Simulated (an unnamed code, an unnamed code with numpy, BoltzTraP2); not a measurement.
# BAs: Seebeck coefficient, 600 K against p-type doping, fitted and tested on a withheld row

System: BAs, 2 B and 2 As in the cell, space group P6_3mc. Cell as run: a = 3.329, b = 3.329, c = 5.514 Å, angles 90.0, 90.0, 120.0°, 4 atoms. From the study “Carriers in BAs”.

Method: DFT LDA, scalar-relativistic, plane waves, PAW (unnamed code). Settings shared by all rows: cutoff 420 eV. The order of the valleys is fragile: by their volume potentials in LDA the K valley drops below the M valley at a volume change of about -3.5 %. Semilocal functionals usually give gaps that are too small, and light masses that are too light along with them. Spin–orbit coupling is left out, which can shift and split bands of the heavier elements.

Boltzmann transport in rigid bands with a constant relaxation time, without phonon drag. Mean of the diagonal.

Results; the value marked ? is withheld:

| p-type doping (cm⁻³) | Seebeck coefficient, 600 K (μV/K) |
| --- | --- |
| 1.000e17 | 721.6 |
| 1.000e18 | 524.9 |
| 3.000e18 | ? |
| 1.000e19 | 328.6 |
| 3.000e19 | 238.4 |
| 1.000e20 | 149.4 |
| 3.000e20 | 87.0 |
| 1.000e21 | 49.6 |

Q: Fit the rows given and predict the Seebeck coefficient, 600 K at p-type doping = 3.000e18 cm⁻³.

**Law.** For a non-degenerate semiconductor the Seebeck coefficient moves by (k/e) ln 10 = 198 μV/K for each decade of carriers, a straight line in log10 n. Only rows with |S| over 200 μV/K (a picked bound, near the onset of degeneracy) and past any maximum of |S| are used. In symbols, S = c0 + c1 log10 n, with Seebeck coefficient, 600 K in μV/K.

**Fit.** Least squares on 4 rows: the means are 18.3693 for log10 n and 453.375 for the value; the sums about the means are Sxx = 3.63615 and Sxy = -710.518. So c1 = Sxy/Sxx = -195.404 and c0 = 453.375 − c1 × 18.3693 = 4042.8.

| p-type doping (cm⁻³) | log10 n | computed | fit | computed − fit |
| --- | --- | --- | --- | --- |
| 1.000e17 | 17 | 721.6 | 720.93 | 0.67 |
| 1.000e18 | 18 | 524.9 | 525.53 | -0.63 |
| 1.000e19 | 19 | 328.6 | 330.12 | -1.52 |
| 3.000e19 | 19.477 | 238.4 | 236.92 | 1.48 |

The slope is -195 μV/K a decade, 98 % of the non-degenerate 198.

**Prediction.** At p-type doping = 3.000e18 cm⁻³, log10 n = 18.477, so the law predicts 432.32 μV/K. The computed value is 430.7 μV/K, 1.62 below the prediction (0.4 % of it). The row lies between fitted rows, so this is an interpolation. The miss is 1.4 times the rms residual of the fit, 1.16.

Wall times in the study that this comes from, which may hold more runs than are used here (unnamed code, LDA, BAs, 4 atoms, cutoff 420 eV), all on 2 threads of Intel Xeon 6975P-C (Granite Rapids), shared host:

| run | k-mesh | dense mesh | runs | wall time |
| --- | --- | --- | --- | --- |
| SCF | 6×6×4 | – | 1 | 0.84 s |
| cell relaxation | 9×9×6 | – | 2 | 7.8 to 14 s each |
| SCF, dense-mesh levels and bands, from a saved state | 9×9×6 | 21×21×10 | 1 | 10 s |
| SCF and states at listed k-points, from a saved state | 9×9×6 | – | 3 | 2.4 to 5.5 s each |

[Hosts, paths, dates, database ids (printed as entryN), source tags and the programs' standing remarks are cut or masked in the printed files.]
